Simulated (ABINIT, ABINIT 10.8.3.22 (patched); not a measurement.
## A GW run on CsI (Fm-3m) in ABINIT, with inputs changed

A base run on CsI (Fm-3m), then changed inputs.

Calculated with ABINIT 10.8.3.22 (patched build); LDA and many-body steps on it, plane waves.

### Step 1. The structure

Symmetry: Fm-3m, No. 225, cubic system. Conventional cell: a = 7.810 Å, b = 7.810 Å, c = 7.810 Å, α = 90.00°, β = 90.00°, γ = 90.00°. Cs has 6 I at 3.91 Å nearest. I has 6 Cs at 3.91 Å nearest. Farther neighbours and most contacts between anions are not listed.

The cell and positions are those that the Materials Project relaxed with its own functionals (PBE, PBE+U or r2SCAN), kept fixed. This is not the form that CsI usually takes at ambient conditions. Spin-orbit coupling is left out unless a step names it.

### Step 2. Screening, 2×2×2 mesh, 97 bands, screening to 122.5 eV

This step: ABINIT 10.8.3.22 (patched build); RPA screening on LDA, plane waves, norm-conserving pseudopotentials.

The RPA dielectric matrix is built and inverted for each q.

run.abi reads:

```
acell 3*1.0 Angstrom
rprim 
  -0.000000000000 3.905081252000 3.905081252000
  3.905081252000 0.000000000000 3.905081252000
  3.905081252000 3.905081252000 0.000000000000
ntypat 2
znucl 55 53
natom 2
typat 1 2
xred 
  0.000000000000 0.000000000000 0.000000000000
  0.500000000000 0.500000000000 0.500000000000
pp_dirpath "pseudos"
pseudos "Cs.upf, I.upf"
ecut 31
ngkpt 2 2 2
nshiftk 1
shiftk 0 0 0
kptopt 1
chksymbreak 0
istwfk *1
occopt 1
irdwfk 1
optdriver 3
nband 97
ecuteps 4.5
inclvkb 2
awtr 1
symchi 1
indata_prefix "in"
outdata_prefix "out"
tmpdata_prefix "tmp"
```

The run is started by

```console
$ abinit run.abi > log
```

The log of the run:

```text
.Version 10.8.3.22 of ABINIT. v10.8.2 released Aug 2026.

 Symmetries : space group Fm -3 m (#225); Bravais cF (face-center cubic)
[... echo of the input left out ...]
== DATASET  1 ==================================================================
-   mpi_nproc: 1, omp_nthreads: -1 (-1 if OMP is not activated)

--- !DatasetInfo
iteration_state: {dtset: 1, }
dimensions: {natom: 2, nkpt: 3, mband: 97, nsppol: 1, nspinor: 1, nspden: 1, mpw: 6710, }
cutoff_energies: {ecut:  31.0, pawecutdg:  -1.0, }
electrons: {nelect:   1.60000000E+01, charge:   0.00000000E+00, occopt:   1.00000000E+00, tsmear:   1.00000000E-02, }

 SCREENING: Calculation of the susceptibility and dielectric matrices

 Based on a program developped by R.W. Godby, V. Olevano, G. Onida, and L. Reining.
 Incorporated in ABINIT by V. Olevano, G.-M. Rignanese, and M. Torrent.
.Using double precision arithmetic ; gwpc =  8

[... cell and pseudopotentials left out ...]
--------------------------------------------------------------------------------

 ==== K-mesh for the wavefunctions ====
 Number of points in the irreducible wedge :     3
[... list of points left out ...]
 Together with 48 symmetry operations and time-reversal symmetry
 yields     8 points in the full Brillouin Zone.

 ==== Q-mesh for the screening function ====
 Number of points in the irreducible wedge :     3
[... list of points left out ...]
 Together with 48 symmetry operations and time-reversal symmetry
 yields     8 points in the full Brillouin Zone.

 setmesh: FFT mesh size selected  =    36x   36x   36
          total number of points  =        46656

 vcoul_init : cutoff-mode = AUXILIARY_FUNCTION
 q-points for optical limit:   1
     1)      0.000010    0.000020    0.000030

- screening: taking advantage of time-reversal symmetry
- Maximum band index for partially occupied states nbvw = 8
- Remaining bands to be divided among processors   nbcw = 89
- Number of bands treated by each node ~89

 Number of electrons calculated from density =   16.0000; Expected =   16.0000
 average of density, n =  0.019907
 r_s =    2.2889
 omega_plasma =   13.6100 [eV]

 calculating chi0 at frequencies [eV] :
  1    0.000000E+00    0.000000E+00
  2    0.000000E+00    1.360997E+01

--------------------------------------------------------------------------------
  q-point number  1        q = ( 0.000000, 0.000000, 0.000000) [r.l.u.]
--------------------------------------------------------------------------------
[... chi0 elements left out ...]
 For q-point:  0.000010 0.000020 0.000030
  dielectric constant =   2.9492
  dielectric constant without local fields =   3.6072

  Average fulfillment of the sum rule on Im[epsilon] for q-point    1 :     83.32  [%]
[... wings left out ...]
  q-point number  2        q = ( 0.500000, 0.000000, 0.000000) [r.l.u.]
--------------------------------------------------------------------------------
[... chi0 elements left out ...]
  Average fulfillment of the sum rule on Im[epsilon] for q-point    2 :     92.37  [%]

 [... 1 further q-points ...]
```

It took 12 s on 1 MPI rank of Arm Neoverse V2, shared host; peak memory 0.35 GiB.

Numbers from this step:

- ε∞ with local fields, on this mesh, along the program's q direction: 2.949
- the same without local fields: 3.607
- plasma frequency: 13.61 eV
- plane waves in the screening matrix: 339

Local fields lower ε∞ by 18 %. On a Γ-centred mesh this coarse the value itself is usually too large, while a short band sum pulls it down.

### Step 3. Base

The self-energy is evaluated for the states that the input lists, and the levels follow from it, in one-shot runs by the linearised quasiparticle equation.

This step: G0W0 on LDA, plane waves, norm-conserving pseudopotentials.

run.abi, as its differences from that of step 2:

```diff
@@ -23,8 +23,15 @@
 irdwfk 1
-optdriver 3
+optdriver 4
 nband 97
+gwcalctyp 0
+ecutsigx 31
+symsigma 1
+nkptgw 1
+kptgw 
+  0.0000000000 0.0000000000 0.0000000000
+bdgw 
+  6 12
 ecuteps 4.5
-inclvkb 2
-awtr 1
-symchi 1
+irdscr 1
+ppmodel 1
 indata_prefix "in"
```

The run is started by

```console
$ abinit run.abi > log
```

The log of the run:

```text
.Version 10.8.3.22 of ABINIT. v10.8.2 released Aug 2026.

 Symmetries : space group Fm -3 m (#225); Bravais cF (face-center cubic)
[... echo of the input left out ...]
== DATASET  1 ==================================================================
-   mpi_nproc: 1, omp_nthreads: -1 (-1 if OMP is not activated)

--- !DatasetInfo
iteration_state: {dtset: 1, }
dimensions: {natom: 2, nkpt: 3, mband: 97, nsppol: 1, nspinor: 1, nspden: 1, mpw: 6710, }
cutoff_energies: {ecut:  31.0, pawecutdg:  -1.0, }
electrons: {nelect:   1.60000000E+01, charge:   0.00000000E+00, occopt:   1.00000000E+00, tsmear:   1.00000000E-02, }

 SIGMA: Calculation of the GW corrections

 Based on a program developped by R.W. Godby, V. Olevano, G. Onida, and L. Reining.
 Incorporated in ABINIT by V. Olevano, G.-M. Rignanese, and M. Torrent.
.Using double precision arithmetic ; gwpc =  8

[... cell and pseudopotentials left out ...]
--------------------------------------------------------------------------------

 ==== K-mesh for the wavefunctions ====
 Number of points in the irreducible wedge :     3
[... list of points left out ...]
 Together with 48 symmetry operations and time-reversal symmetry
 yields     8 points in the full Brillouin Zone.

 ==== Q-mesh for screening function ====
 Number of points in the irreducible wedge :     3
[... list of points left out ...]
 Together with 48 symmetry operations and time-reversal symmetry
 yields     8 points in the full Brillouin Zone.

 vcoul_init : cutoff-mode = AUXILIARY_FUNCTION
 q-points for optical limit:   1
     1)      0.000010    0.000020    0.000030
 setmesh: FFT mesh size selected  =    54x   54x   54
          total number of points  =       157464

 Number of electrons calculated from density =   16.0000; Expected =   16.0000
 average of density, n =  0.019907
 r_s =    2.2889
 omega_plasma =   13.6100 [eV]

 === KS Band Gaps ===
  >>>> For spin  1
   Minimum direct gap =   3.5372 [eV], located at k-point      :   0.0000  0.0000  0.0000
   Fundamental gap    =   3.5372 [eV], Top of valence bands at :   0.0000  0.0000  0.0000
                                       Bottom of conduction at :   0.0000  0.0000  0.0000
 SIGMA fundamental parameters:
 PLASMON POLE MODEL  1
 number of plane-waves for SigmaX                 6615
 number of plane-waves for SigmaC and W            339
 number of plane-waves for wavefunctions          6615
 number of bands                                    97
 number of independent spin polarizations            1
 number of spinorial components                      1
 number of k-points in IBZ                           3
 number of q-points in IBZ                           3
 number of symmetry operations                      48
 number of k-points in BZ                            8
 number of q-points in BZ                            8
 number of frequencies for dSigma/dE                 9
 frequency step for dSigma/dE [eV]                0.25
 number of omega for Sigma on real axis              0
 max omega for Sigma on real axis  [eV]           0.00
 zcut for avoiding poles [eV]                     0.10

 EPSILON^-1 parameters (SCR file):
 dimension of the eps^-1 matrix on file            339
 dimension of the eps^-1 matrix used               339
 number of plane-waves for wavefunctions          6615
 number of bands                                    97
 number of q-points in IBZ                           3
 number of frequencies                               2
 number of real frequencies                          1
 number of imag frequencies                          1

 matrix elements of self-energy operator (all in [eV])

 Perturbative Calculation

--- !SelfEnergy_ee
iteration_state: {dtset: 1, }
kpoint     : [   0.000,    0.000,    0.000, ]
spin       : 1
KS_gap     :    3.537
QP_gap     :    5.552
Delta_QP_KS:    2.015
data: !SigmaeeData |
     Band     E0 <VxcDFT>   SigX SigC(E0)      Z dSigC/dE  Sig(E)    E-E0       E
        6  -0.479 -10.842 -13.610   1.564   0.803  -0.246 -11.808  -0.966  -1.445
        7  -0.479 -10.842 -13.610   1.564   0.803  -0.246 -11.808  -0.966  -1.445
        8  -0.479 -10.842 -13.610   1.564   0.803  -0.246 -11.808  -0.966  -1.445
        9   3.058  -6.103  -2.244  -2.627   0.851  -0.174  -5.054   1.049   4.107
       10   5.013  -6.962  -2.832  -2.681   0.844  -0.184  -5.738   1.223   6.237
       11   5.013  -6.962  -2.832  -2.681   0.844  -0.184  -5.738   1.223   6.237
       12   5.013  -6.962  -2.832  -2.681   0.844  -0.184  -5.738   1.223   6.237

== END DATASET(S) ==============================================================
================================================================================

 -outvars: echo values of variables after computation  --------
           etotal      0.0000000000E+00
            nband          97
             nkpt           3
          spgroup         225
 [... the other variables as echoed above ...]

 Calculation completed.
```

Run time: 12 s. Hardware: 1 MPI rank; peak memory 0.36 GiB.

This step gave:

```
G0W0 gap on the points computed              : 5.552 eV
starting gap on the mesh                     : 3.537 eV
k of the valence top                         : 0, 0, 0
k of the conduction bottom                   : 0, 0, 0
Z at the valence top                         : 0.803
Z at the conduction bottom                   : 0.851
least direct G0W0 gap on the computed points : 5.552 eV
```

The gap on the mesh goes from 3.54 eV to 5.55 eV, a correction of +2.01 eV.

### Step 4. Coulomb singularity

run.abi, as its differences from that of step 3:

```diff
@@ -36,2 +36,3 @@
 ppmodel 1
+gw_icutcoul 3
 indata_prefix "in"
```

The run is started by

```console
$ abinit run.abi > log
```

The log of the run:

```text
.Version 10.8.3.22 of ABINIT. v10.8.2 released Aug 2026.

 Symmetries : space group Fm -3 m (#225); Bravais cF (face-center cubic)
[... echo of the input left out ...]
== DATASET  1 ==================================================================
-   mpi_nproc: 1, omp_nthreads: -1 (-1 if OMP is not activated)

--- !DatasetInfo
iteration_state: {dtset: 1, }
dimensions: {natom: 2, nkpt: 3, mband: 97, nsppol: 1, nspinor: 1, nspden: 1, mpw: 6710, }
cutoff_energies: {ecut:  31.0, pawecutdg:  -1.0, }
electrons: {nelect:   1.60000000E+01, charge:   0.00000000E+00, occopt:   1.00000000E+00, tsmear:   1.00000000E-02, }

 SIGMA: Calculation of the GW corrections

 Based on a program developped by R.W. Godby, V. Olevano, G. Onida, and L. Reining.
 Incorporated in ABINIT by V. Olevano, G.-M. Rignanese, and M. Torrent.
.Using double precision arithmetic ; gwpc =  8

[... cell and pseudopotentials left out ...]
--------------------------------------------------------------------------------

 ==== K-mesh for the wavefunctions ====
 Number of points in the irreducible wedge :     3
[... list of points left out ...]
 Together with 48 symmetry operations and time-reversal symmetry
 yields     8 points in the full Brillouin Zone.

 ==== Q-mesh for screening function ====
 Number of points in the irreducible wedge :     3
[... list of points left out ...]
 Together with 48 symmetry operations and time-reversal symmetry
 yields     8 points in the full Brillouin Zone.

 vcoul_init : cutoff-mode = CRYSTAL
 q-points for optical limit:   1
     1)      0.000010    0.000020    0.000030
 setmesh: FFT mesh size selected  =    54x   54x   54
          total number of points  =       157464

 Number of electrons calculated from density =   16.0000; Expected =   16.0000
[...]
number of q-points in BZ                            8
 number of frequencies for dSigma/dE                 9
 frequency step for dSigma/dE [eV]                0.25
 number of omega for Sigma on real axis              0
 max omega for Sigma on real axis  [eV]           0.00
 zcut for avoiding poles [eV]                     0.10

 EPSILON^-1 parameters (SCR file):
 dimension of the eps^-1 matrix on file            339
 dimension of the eps^-1 matrix used               339
 number of plane-waves for wavefunctions          6615
 number of bands                                    97
 number of q-points in IBZ                           3
 number of frequencies                               2
 number of real frequencies                          1
 number of imag frequencies                          1

 matrix elements of self-energy operator (all in [eV])

 Perturbative Calculation

--- !SelfEnergy_ee
iteration_state: {dtset: 1, }
kpoint     : [   0.000,    0.000,    0.000, ]
spin       : 1
KS_gap     :    3.537
QP_gap     :    5.535
Delta_QP_KS:    1.998
data: !SigmaeeData |
     Band     E0 <VxcDFT>   SigX SigC(E0)      Z dSigC/dE  Sig(E)    E-E0       E
        6  -0.479 -10.842 -13.531   1.538   0.804  -0.244 -11.767  -0.925  -1.404
        7  -0.479 -10.842 -13.531   1.538   0.804  -0.244 -11.767  -0.925  -1.404
        8  -0.479 -10.842 -13.531   1.538   0.804  -0.244 -11.767  -0.925  -1.404
        9   3.058  -6.103  -2.244  -2.601   0.853  -0.173  -5.030   1.073   4.131
       10   5.013  -6.962  -2.832  -2.655   0.846  -0.182  -5.714   1.247   6.261
       11   5.013  -6.962  -2.832  -2.655   0.846  -0.182  -5.714   1.247   6.261
       12   5.013  -6.962  -2.832  -2.655   0.846  -0.182  -5.714   1.247   6.261

== END DATASET(S) ==============================================================
================================================================================

 -outvars: echo values of variables after computation  --------
           etotal      0.0000000000E+00
            nband          97
             nkpt           3
          spgroup         225
 [... the other variables as echoed above ...]

 Calculation completed.
```

Elapsed: 12 s, on 1 MPI rank; peak memory 0.36 GiB.

Numbers from this step:

```
G0W0 gap on the points computed              : 5.535 eV
starting gap on the mesh                     : 3.537 eV
k of the valence top                         : 0, 0, 0
k of the conduction bottom                   : 0, 0, 0
Z at the valence top                         : 0.804
Z at the conduction bottom                   : 0.853
least direct G0W0 gap on the computed points : 5.535 eV
```

Against G0W0 in ABINIT (2×2×2 mesh, 97 bands, screening to 122.5 eV, Godby-Needs plasmon pole), the gap moves by −0.017 eV.

### Step 5. Side by side

Times are wall times on 1 MPI rank of Arm Neoverse V2, shared host, good to a factor of about two. A run's time includes the screening step that it read.

| run | mesh | bands | screening cutoff (eV) | DFT gap (eV) | gap on the mesh (eV) | direct (eV) | ε∞ used | time |
| --- | --- | --- | --- | --- | --- | --- | --- | --- |
| base | 2×2×2 | 97 | 122.5 | 3.537 | 5.552 | 5.552 | 2.95 | 23 s |
| Coulomb singularity | 2×2×2 | 97 | 122.5 | 3.537 | 5.535 | 5.535 | 2.95 | 23 s |

### Step 6. Outcome

- base: 5.552 eV
- Coulomb singularity: 5.535 eV
- known limits: not at the basis limit; no spin-orbit coupling; coarse k mesh

In words: Coulomb singularity: −0.017 eV against base (keys changed: gw_icutcoul). Bands and cutoff are finite, so the gap is not at the basis limit. The miss can reach some tenths of an eV and take either sign; the mesh is an error of its own. In the G0W0 runs levels were corrected at 1 k point alone, so a gap called «on the mesh» is the least over those, and an edge elsewhere would be missed. The 2×2×2 mesh is coarse for this cell, which bears on the long-range parts of exchange and screening. The many-body steps are scalar-relativistic: spin-orbit coupling is not in them.

[Paths, hosts, dates, memory and timing lines, banners, echoed tables and standing remarks are left out of the program output.]

[Logs are printed without paths, hosts, clocks, repeated set-up lines and the standing remarks that a program may print on its own settings, such as how far it seeks lower states.]

[Runs of the session that timed out or met a known fault of the program may be left out.]

[Hosts, paths, dates, database ids (printed as entryN), source tags and the programs' standing remarks are cut or masked in the printed files.]

[G0W0 gaps are taken among the corrected bands and points alone; a level outside them can change the order at an edge.]

[Where the unnamed code stands beside ABINIT at settings called matched, ABINIT's density can come from a denser mesh and the files from another edition; pairs whose starting gaps differed by over 0.03 eV were left out, so agreement reads better than it is.]
